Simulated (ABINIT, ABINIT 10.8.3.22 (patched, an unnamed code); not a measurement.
# GaP (F-43m): bands and cutoff in G0W0 with ABINIT

Aim: raise bands and screening cutoff together for GaP (F-43m) and follow gap and time.

Method: PBE and many-body steps on it, plane waves, in ABINIT 10.8.3.22 (patched build).

Report form: the programs' logs are mostly left out.

## 1. Set-up

Symmetry: F-43m, No. 216, cubic system. Conventional cell: a = 5.450 Å, b = 5.450 Å, c = 5.450 Å, α = 90.00°, β = 90.00°, γ = 90.00°. Nearest to Ga lie 4 P at 2.36 Å. Nearest to P lie 4 Ga at 2.36 Å. Farther neighbours are not listed.

Structure file:

```cif
data_structure
_symmetry_space_group_name_H-M 'P 1'
_symmetry_Int_Tables_number 1
_cell_length_a 3.8541
_cell_length_b 3.8541
_cell_length_c 3.8541
_cell_angle_alpha 60.000
_cell_angle_beta 60.000
_cell_angle_gamma 60.000
_cell_volume 40.48
loop_
_atom_site_label
_atom_site_type_symbol
_atom_site_fract_x
_atom_site_fract_y
_atom_site_fract_z
_atom_site_occupancy
Ga1 Ga 0.00000 0.00000 0.00000 1
P2 P 0.25000 0.25000 0.25000 1
```

The cell and positions come from the Crystallography Open Database and are kept as given unless a step says otherwise.

## 2. Empty states on the mesh, 4×4×4 mesh, 110 bands

This step: ABINIT 10.8.3.22 (patched build); DFT, PBE, plane waves, norm-conserving pseudopotentials.

The sums over transitions need many empty states on a uniform mesh; this step solves for them.

File run.abi:

```
acell 3*1.0 Angstrom
rprim 
  0.000000000000 2.725250000000 2.725250000000
  2.725250000000 0.000000000000 2.725250000000
  2.725250000000 2.725250000000 0.000000000000
ntypat 2
znucl 31 15
natom 2
typat 1 2
xred 
  0.000000000000 0.000000000000 0.000000000000
  0.250000000000 0.250000000000 0.250000000000
pp_dirpath "pseudos"
pseudos "Ga.upf, P.upf"
ecut 36
ngkpt 4 4 4
nshiftk 1
shiftk 0 0 0
kptopt 1
chksymbreak 0
iscf -2
irdden 1
istwfk *1
nband 110
nbdbuf 10
tolwfr 1e-09
nstep 60
prtvol 0
indata_prefix "in"
outdata_prefix "out"
tmpdata_prefix "tmp"
```

On the command line:

```console
> abinit run.abi > log
```

Wall time 65 s (1 MPI rank of Arm Neoverse V1, shared host); peak memory 0.1 GiB.

Numbers from this step:

| Property | Result |
| --- | --- |
| gap | 1.653 eV |
| k of the valence top | 0, 0, 0 |
| k of the conduction bottom | 0.5, 0.5, 0 |
| least direct gap | 1.817 eV |
| k points computed | 8 |
| lowest point of the top converged band, above the valence top | 88.9157 eV |

On this mesh the gap is 1.653 eV.

The density comes from a self-consistent run that is not shown.

## 3. Screening, 4×4×4 mesh, 20 bands, screening to 62.6 eV

The RPA dielectric matrix is built and inverted for each q.

This step: RPA screening on PBE, plane waves, norm-conserving pseudopotentials.

Edit run.abi of step 2 so:

```diff
@@ -20,10 +20,11 @@
 chksymbreak 0
-iscf -2
-irdden 1
 istwfk *1
-nband 110
-nbdbuf 10
-tolwfr 1e-09
-nstep 60
-prtvol 0
+occopt 1
+irdwfk 1
+optdriver 3
+nband 20
+ecuteps 2.3
+inclvkb 2
+awtr 1
+symchi 1
 indata_prefix "in"
```

On the command line:

```console
> abinit run.abi > log
```

Wall time 6.3 s (1 MPI rank); peak memory 0.14 GiB.

Numbers from this step:

```yaml
eps_infinity_with_local_fields_on_this_mesh_along_the_program_s_q_direction: 17.88
the_same_without_local_fields: 19.51
plasma_frequency: 24.76 eV
plane_waves_in_the_screening_matrix: 59
```

Local fields lower ε∞ by 8 %. On a Γ-centred mesh this coarse the value itself is usually too large, while a short band sum pulls it down.

## 4. 20 bands, 62.6 eV

The self-energy is evaluated for the states that the input lists, and the levels follow from it, in one-shot runs by the linearised quasiparticle equation.

This step: G0W0 on PBE, plane waves, norm-conserving pseudopotentials.

Edit run.abi of step 3 so:

```diff
@@ -23,8 +23,17 @@
 irdwfk 1
-optdriver 3
+optdriver 4
 nband 20
+gwcalctyp 0
+ecutsigx 36
+symsigma 1
+nkptgw 2
+kptgw 
+  0.0000000000 0.0000000000 0.0000000000
+  0.5000000000 0.5000000000 0.0000000000
+bdgw 
+  7 13
+  8 11
 ecuteps 2.3
-inclvkb 2
-awtr 1
-symchi 1
+irdscr 1
+ppmodel 1
 indata_prefix "in"
```

On the command line:

```console
> abinit run.abi > log
```

Run time: 3.9 s. Hardware: 1 MPI rank; peak memory 0.17 GiB.

Numbers from this step:

```
G0W0 gap on the points computed              : 1.979 eV
starting gap on the mesh                     : 1.653 eV
k of the valence top                         : 0, 0, 0
k of the conduction bottom                   : 0.5, 0.5, 0
Z at the valence top                         : 0.788
Z at the conduction bottom                   : 0.813
least direct G0W0 gap on the computed points : 2.444 eV
```

The gap on the mesh goes from 1.65 eV to 1.98 eV, a correction of +0.33 eV.

## 5. Screening, 4×4×4 mesh, 46 bands, screening to 114.3 eV

This step: RPA screening on PBE, plane waves, norm-conserving pseudopotentials.

Edit run.abi of step 4 so:

```diff
@@ -23,17 +23,8 @@
 irdwfk 1
-optdriver 4
-nband 20
-gwcalctyp 0
-ecutsigx 36
-symsigma 1
-nkptgw 2
-kptgw 
-  0.0000000000 0.0000000000 0.0000000000
-  0.5000000000 0.5000000000 0.0000000000
-bdgw 
-  7 13
-  8 11
-ecuteps 2.3
-irdscr 1
-ppmodel 1
+optdriver 3
+nband 46
+ecuteps 4.2
+inclvkb 2
+awtr 1
+symchi 1
 indata_prefix "in"
```

On the command line:

```console
> abinit run.abi > log
```

Run time: 18 s. Hardware: 1 MPI rank; peak memory 0.17 GiB.

Numbers from this step:

```yaml
eps_infinity_with_local_fields_on_this_mesh_along_the_program_s_q_direction: 17.98
the_same_without_local_fields: 19.55
plasma_frequency: 24.76 eV
plane_waves_in_the_screening_matrix: 113
```

## 6. 46 bands, 114.3 eV

This step: G0W0 on PBE, plane waves, norm-conserving pseudopotentials.

Edit run.abi of step 5 so:

```diff
@@ -23,8 +23,17 @@
 irdwfk 1
-optdriver 3
+optdriver 4
 nband 46
+gwcalctyp 0
+ecutsigx 36
+symsigma 1
+nkptgw 2
+kptgw 
+  0.0000000000 0.0000000000 0.0000000000
+  0.5000000000 0.5000000000 0.0000000000
+bdgw 
+  7 13
+  8 11
 ecuteps 4.2
-inclvkb 2
-awtr 1
-symchi 1
+irdscr 1
+ppmodel 1
 indata_prefix "in"
```

On the command line:

```console
> abinit run.abi > log
```

The job ended after 6.8 s (1 MPI rank; peak memory 0.18 GiB).

Numbers from this step:

| Quantity | Value |
| --- | --- |
| G0W0 gap on the points computed | 2.015 eV |
| starting gap on the mesh | 1.653 eV |
| k of the valence top | 0, 0, 0 |
| k of the conduction bottom | 0.5, 0.5, 0 |
| Z at the valence top | 0.783 |
| Z at the conduction bottom | 0.807 |
| least direct G0W0 gap on the computed points | 2.366 eV |

Against G0W0 in ABINIT (4×4×4 mesh, 20 bands, screening to 62.6 eV, Godby-Needs plasmon pole), the gap moves by +0.036 eV.

## 7. Screening, 4×4×4 mesh, 100 bands, screening to 176.9 eV

This step: RPA screening on PBE, plane waves, norm-conserving pseudopotentials.

Edit run.abi of step 6 so:

```diff
@@ -23,17 +23,8 @@
 irdwfk 1
-optdriver 4
-nband 46
-gwcalctyp 0
-ecutsigx 36
-symsigma 1
-nkptgw 2
-kptgw 
-  0.0000000000 0.0000000000 0.0000000000
-  0.5000000000 0.5000000000 0.0000000000
-bdgw 
-  7 13
-  8 11
-ecuteps 4.2
-irdscr 1
-ppmodel 1
+optdriver 3
+nband 100
+ecuteps 6.5
+inclvkb 2
+awtr 1
+symchi 1
 indata_prefix "in"
```

On the command line:

```console
> abinit run.abi > log
```

The job ended after 58 s (1 MPI rank; peak memory 0.34 GiB).

Numbers from this step:

```yaml
eps_infinity_with_local_fields_on_this_mesh_along_the_program_s_q_direction: 18.04
the_same_without_local_fields: 19.58
plasma_frequency: 24.76 eV
plane_waves_in_the_screening_matrix: 181
```

## 8. 100 bands, 176.9 eV

This step: G0W0 on PBE, plane waves, norm-conserving pseudopotentials.

Edit run.abi of step 7 so:

```diff
@@ -23,8 +23,17 @@
 irdwfk 1
-optdriver 3
+optdriver 4
 nband 100
+gwcalctyp 0
+ecutsigx 36
+symsigma 1
+nkptgw 2
+kptgw 
+  0.0000000000 0.0000000000 0.0000000000
+  0.5000000000 0.5000000000 0.0000000000
+bdgw 
+  7 13
+  8 11
 ecuteps 6.5
-inclvkb 2
-awtr 1
-symchi 1
+irdscr 1
+ppmodel 1
 indata_prefix "in"
```

On the command line:

```console
> abinit run.abi > log
```

Run time: 22 s. Hardware: 1 MPI rank; peak memory 0.35 GiB.

Numbers from this step:

```yaml
g0w0_gap_on_the_points_computed: 2.114 eV
starting_gap_on_the_mesh: 1.653 eV
k_of_the_valence_top: 0, 0, 0
k_of_the_conduction_bottom: 0.5, 0.5, 0
least_direct_g0w0_gap_on_the_computed_points: 2.335 eV
```

Against G0W0 in ABINIT (4×4×4 mesh, 46 bands, screening to 114.3 eV, Godby-Needs plasmon pole), the gap moves by +0.099 eV.

## 9. Side by side

Times are wall times on 1 MPI rank of Arm Neoverse V1, shared host, good to a factor of about two. A run's time includes the screening step that it read.

```csv
run,mesh,bands,screening cutoff (eV),DFT gap (eV),gap on the mesh (eV),direct (eV),ε∞ used,time
"20 bands, 62.6 eV",4×4×4,20,62.6,1.653,1.979,2.444,17.88,10 s
"46 bands, 114.3 eV",4×4×4,46,114.3,1.653,2.015,2.366,17.98,25 s
"100 bands, 176.9 eV",4×4×4,100,176.9,1.653,2.114,2.335,18.04,80 s
```

## 10. Outcome

```yaml
20_bands_62p6_ev: 1.979 eV
46_bands_114p3_ev: 2.015 eV
100_bands_176p9_ev: 2.114 eV
known_limits: not at the basis limit; exchange with frozen shells missing; no spin-orbit coupling; coarse k mesh
```

**Reading.** From the first rung to the last the gap moves by +0.13 eV for 7.8 times the time. The steps are not yet shrinking, so no limit is drawn. In the G0W0 runs levels were corrected at 2 k points alone, so a gap called «on the mesh» is the least over those, and an edge elsewhere would be missed. A denser mesh or path gives a starting gap of 1.59 eV: the GW mesh misses a band edge, so its gaps are not the fundamental one. The 4×4×4 mesh is coarse for this cell, which bears on the long-range parts of exchange and screening. The norm-conserving file of at least one element keeps a d shell over frozen s and p shells of the same row. Exchange with those shells is missing from the self-energy, an error of 0.3 to 0.9 eV in cases checked, whose sign depends on which edge lies on those atoms. The many-body steps are scalar-relativistic: spin-orbit coupling is not in them.

[Paths, hosts, dates, memory and timing lines, banners, echoed tables and standing remarks are left out of the program output.]

[Logs are printed without paths, hosts, clocks, repeated set-up lines and the standing remarks that a program may print on its own settings, such as how far it seeks lower states.]

[Runs of the session that timed out or met a known fault of the program may be left out.]

[Hosts, paths, dates, database ids (printed as entryN), source tags and the programs' standing remarks are cut or masked in the printed files.]

[G0W0 gaps are taken among the corrected bands and points alone; a level outside them can change the order at an edge.]

[Where the unnamed code stands beside ABINIT at settings called matched, ABINIT's density can come from a denser mesh and the files from another edition; pairs whose starting gaps differed by over 0.03 eV were left out, so agreement reads better than it is.]
